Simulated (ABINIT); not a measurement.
# A GW chain in ABINIT: Li2O (Fm-3m), part 3 of 3

Aim: the G0W0 gap of Li2O (Fm-3m) on LDA, step by step.

ABINIT 10.8.3; LDA and many-body steps on it, plane waves. Known limits of the many-body steps: not at the basis limit; coarse k mesh.

So far. Step 4 (Empty states on the mesh, 4×4×4 mesh, 39 bands): On this mesh the gap is 4.840 eV. Step 5 (Screening, 4×4×4 mesh, 35 bands, screening to 130.6 eV): Local fields lower ε∞ by 8 %. On a Γ-centred mesh this coarse the value itself is usually too large, while a short band sum pulls it down.

### 6. Self-energy, 4×4×4 mesh, 35 bands, screening to 130.6 eV

The self-energy is evaluated for the states that the input lists, and the levels follow from it, in one-shot runs by the linearised quasiparticle equation.

This step: G0W0 on LDA, plane waves, norm-conserving pseudopotentials.

Contents of run.abi:

```
acell 3*1.0 Angstrom
rprim 
  -0.000000000000 2.305000000000 2.305000000000
  2.305000000000 0.000000000000 2.305000000000
  2.305000000000 2.305000000000 -0.000000000000
ntypat 2
znucl 3 8
natom 3
typat 1 1 2
xred 
  0.250000000000 0.250000000000 0.250000000000
  0.750000000000 0.750000000000 0.750000000000
  0.000000000000 0.000000000000 0.000000000000
pp_dirpath "pseudos"
pseudos "Li.upf, O.upf"
ecut 36
ngkpt 4 4 4
nshiftk 1
shiftk 0 0 0
kptopt 1
chksymbreak 0
istwfk *1
occopt 1
irdwfk 1
optdriver 4
nband 35
gwcalctyp 0
ecutsigx 36
symsigma 1
nkptgw 2
kptgw 
  0.0000000000 0.0000000000 0.0000000000
  0.5000000000 0.5000000000 0.0000000000
bdgw 
  4 10
  5 9
ecuteps 4.8
irdscr 1
ppmodel 1
indata_prefix "in"
outdata_prefix "out"
tmpdata_prefix "tmp"
```

Run with:

```
> OMP_NUM_THREADS=1 mpirun -n 4 abinit run.abi > log
```

Numbers of over 12 decimals in the logs are rounded to 6 here.

Output:

```text
.Version 10.8.3 of ABINIT. v10.8.2 released Aug 2026.

 Symmetries : space group Fm -3 m (#225); Bravais cF (face-center cubic)
[... echo of the input left out ...]
== DATASET  1 ==================================================================
-   mpi_nproc: 4, omp_nthreads: 1 (-1 if OMP is not activated)

--- !DatasetInfo
iteration_state: {dtset: 1, }
dimensions: {natom: 3, nkpt: 8, mband: 35, nsppol: 1, nspinor: 1, nspden: 1, mpw: 1724, }
cutoff_energies: {ecut:  36.0, pawecutdg:  -1.0, }
electrons: {nelect:   1.20000000E+01, charge:   0.00000000E+00, occopt:   1.00000000E+00, tsmear:   1.00000000E-02, }

 SIGMA: Calculation of the GW corrections

 Based on a program developped by R.W. Godby, V. Olevano, G. Onida, and L. Reining.
 Incorporated in ABINIT by V. Olevano, G.-M. Rignanese, and M. Torrent.
.Using double precision arithmetic ; gwpc =  8

[... cell and pseudopotentials left out ...]
--------------------------------------------------------------------------------

 ==== K-mesh for the wavefunctions ====
 Number of points in the irreducible wedge :     8
[... list of points left out ...]
 Together with 48 symmetry operations and time-reversal symmetry
 yields    64 points in the full Brillouin Zone.

 ==== Q-mesh for screening function ====
 Number of points in the irreducible wedge :     8
[... list of points left out ...]
 Together with 48 symmetry operations and time-reversal symmetry
 yields    64 points in the full Brillouin Zone.

 vcoul_init : cutoff-mode = AUXILIARY_FUNCTION
 q-points for optical limit:   1
     1)      0.000010    0.000020    0.000030
 setmesh: FFT mesh size selected  =    36x   36x   36
          total number of points  =        46656

 Number of electrons calculated from density =   12.0000; Expected =   12.0000
 average of density, n =  0.072601
 r_s =    1.4870
 omega_plasma =   25.9912 [eV]

 === KS Band Gaps ===
  >>>> For spin  1
   Minimum direct gap =   5.3066 [eV], located at k-point      :   0.0000  0.0000  0.0000
   Fundamental gap    =   4.8404 [eV], Top of valence bands at :   0.0000  0.0000  0.0000
                                       Bottom of conduction at :   0.5000  0.5000  0.0000
 SIGMA fundamental parameters:
 PLASMON POLE MODEL  1
 number of plane-waves for SigmaX                 1687
 number of plane-waves for SigmaC and W             65
 number of plane-waves for wavefunctions          1687
 number of bands                                    35
 number of independent spin polarizations            1
 number of spinorial components                      1
 number of k-points in IBZ                           8
 number of q-points in IBZ                           8
 number of symmetry operations                      48
 number of k-points in BZ                           64
 number of q-points in BZ                           64
 number of frequencies for dSigma/dE                 9
 frequency step for dSigma/dE [eV]                0.25
 number of omega for Sigma on real axis              0
 max omega for Sigma on real axis  [eV]           0.00
 zcut for avoiding poles [eV]                     0.10

 EPSILON^-1 parameters (SCR file):
 dimension of the eps^-1 matrix on file             65
 dimension of the eps^-1 matrix used                65
 number of plane-waves for wavefunctions          1687
 number of bands                                    35
 number of q-points in IBZ                           8
 number of frequencies                               2
 number of real frequencies                          1
 number of imag frequencies                          1

 matrix elements of self-energy operator (all in [eV])

 Perturbative Calculation

--- !SelfEnergy_ee
iteration_state: {dtset: 1, }
kpoint     : [   0.000,    0.000,    0.000, ]
spin       : 1
KS_gap     :    5.307
QP_gap     :    7.702
Delta_QP_KS:    2.395
data: !SigmaeeData |
     Band     E0 <VxcDFT>   SigX SigC(E0)      Z dSigC/dE  Sig(E)    E-E0       E
        4   0.575 -19.074 -24.686   4.236   0.792  -0.263 -20.163  -1.090  -0.514
        5   0.575 -19.074 -24.686   4.236   0.792  -0.263 -20.163  -1.090  -0.514
        6   0.575 -19.074 -24.686   4.236   0.792  -0.263 -20.163  -1.090  -0.514
        7   5.882 -10.964  -6.079  -3.344   0.848  -0.179  -9.658   1.306   7.188
        8  12.234  -9.780  -3.533  -3.797   0.858  -0.166  -7.678   2.102  14.336
        9  12.234  -9.780  -3.533  -3.797   0.858  -0.166  -7.678   2.102  14.336
       10  12.234  -9.780  -3.533  -3.797   0.858  -0.166  -7.678   2.102  14.336

--- !SelfEnergy_ee
iteration_state: {dtset: 1, }
kpoint     : [   0.500,    0.500,    0.000, ]
spin       : 1
KS_gap     :    6.272
QP_gap     :    8.891
Delta_QP_KS:    2.618
data: !SigmaeeData |
     Band     E0 <VxcDFT>   SigX SigC(E0)      Z dSigC/dE  Sig(E)    E-E0       E
        5  -0.856 -17.100 -22.866   4.139   0.790  -0.266 -18.385  -1.285  -2.141
        6  -0.856 -17.100 -22.866   4.139   0.790  -0.266 -18.385  -1.285  -2.141
        7   5.416  -8.711  -3.876  -3.284   0.859  -0.164  -7.378   1.333   6.749
        8  13.891 -12.976  -5.959  -4.220   0.814  -0.228 -10.699   2.277  16.168
        9  13.891 -12.976  -5.959  -4.220   0.814  -0.228 -10.699   2.277  16.168

== END DATASET(S) ==============================================================
================================================================================

 -outvars: echo values of variables after computation  --------
           etotal      0.0000000000E+00
            nband          35
             nkpt           8
          spgroup         225
 [... the other variables as echoed above ...]

 Calculation completed.
```

The job ended after 2.5 s (4 MPI ranks of Arm Neoverse V1, shared host; peak memory 0.12 GiB; 9.8 s of CPU time).

This step gave:

| Item | Value |
| --- | --- |
| G0W0 gap on the points computed | 7.263 eV |
| starting gap on the mesh | 4.840 eV |
| k of the valence top | 0, 0, 0 |
| k of the conduction bottom | 0.5, 0.5, 0 |
| Z at the valence top | 0.792 |
| Z at the conduction bottom | 0.859 |
| least direct G0W0 gap on the computed points | 7.702 eV |

The gap on the mesh goes from 4.84 eV to 7.26 eV, a correction of +2.42 eV.

Limits: finite bands, cutoff and mesh; coarse k mesh. v1 is the top filled band, c1 the lowest empty one. The levels before and after the correction (eV, zero at the valence-band top of each column):

|  | conduction bottom | valence top |
| --- | --- | --- |
| Kohn-Sham | 4.84 | 0.00 |
| G0W0 | 7.26 | 0.00 |

```csv
,level,energy (eV)
Kohn-Sham,Γ v3-v1,0.000
Kohn-Sham,Γ c1,5.306
Kohn-Sham,Γ c2-c4,11.659
Kohn-Sham,(0.5 0.5 0) v2-v1,-1.432
Kohn-Sham,(0.5 0.5 0) c1,4.840
Kohn-Sham,(0.5 0.5 0) c2-c3,13.316
G0W0,Γ v3-v1,0.000
G0W0,Γ c1,7.702
G0W0,Γ c2-c4,14.850
G0W0,(0.5 0.5 0) v2-v1,-1.627
G0W0,(0.5 0.5 0) c1,7.263
G0W0,(0.5 0.5 0) c2-c3,16.682
```

### 7. Where the time went

Times are wall times on 4 MPI ranks of Arm Neoverse V1, shared host, good to a factor of about two.

```csv
step,time,share,memory (GiB)
ground state,6.8 s,31 %,0.27
bands along the symmetry lines,4.9 s,22 %,0.25
empty states on the mesh,4 s,18 %,0.24
screening,4 s,18 %,0.39
self-energy,2.5 s,11 %,0.12
```

### 8. Results

- LDA gap: 4.84 eV, indirect
- G0W0 gap on the mesh: 7.26 eV
- GW settings: 4×4×4 mesh, 35 bands, screening to 130.6 eV, Godby-Needs plasmon pole
- known limits: not at the basis limit; coarse k mesh

In words: G0W0 moves the gap on the mesh from 4.84 eV to 7.26 eV (+2.42 eV), with Z of 0.79 and 0.86 at the edges. Local fields lower the RPA ε∞ on this mesh from 3.07 to 2.83; a Γ-centred mesh this coarse tends to raise both, most where the direct gap is narrow, while a short band sum lowers them. Only 2 of the mesh's irreducible points were corrected, so a valley elsewhere could overtake. Bands and cutoff are finite, so the gap is not at the basis limit. The miss can reach some tenths of an eV and take either sign; the mesh is an error of its own. In the G0W0 run levels were corrected at 2 k points alone, so a gap called «on the mesh» is the least over those, and an edge elsewhere would be missed. The 4×4×4 mesh is coarse for this cell, which bears on the long-range parts of exchange and screening.

[Paths, hosts, dates, memory and timing lines, banners, echoed tables and standing remarks are left out of the program output.]

[Logs are printed without paths, hosts, clocks, repeated set-up lines and the standing remarks that a program may print on its own settings, such as how far it seeks lower states.]

[Runs of the session that timed out or met a known fault of the program may be left out.]

[Hosts, paths, dates, database ids (printed as entryN), source tags and the programs' standing remarks are cut or masked in the printed files.]

[G0W0 gaps are taken among the corrected bands and points alone; a level outside them can change the order at an edge.]

[Where the unnamed code stands beside ABINIT at settings called matched, ABINIT's density can come from a denser mesh and the files from another edition; pairs whose starting gaps differed by over 0.03 eV were left out, so agreement reads better than it is.]
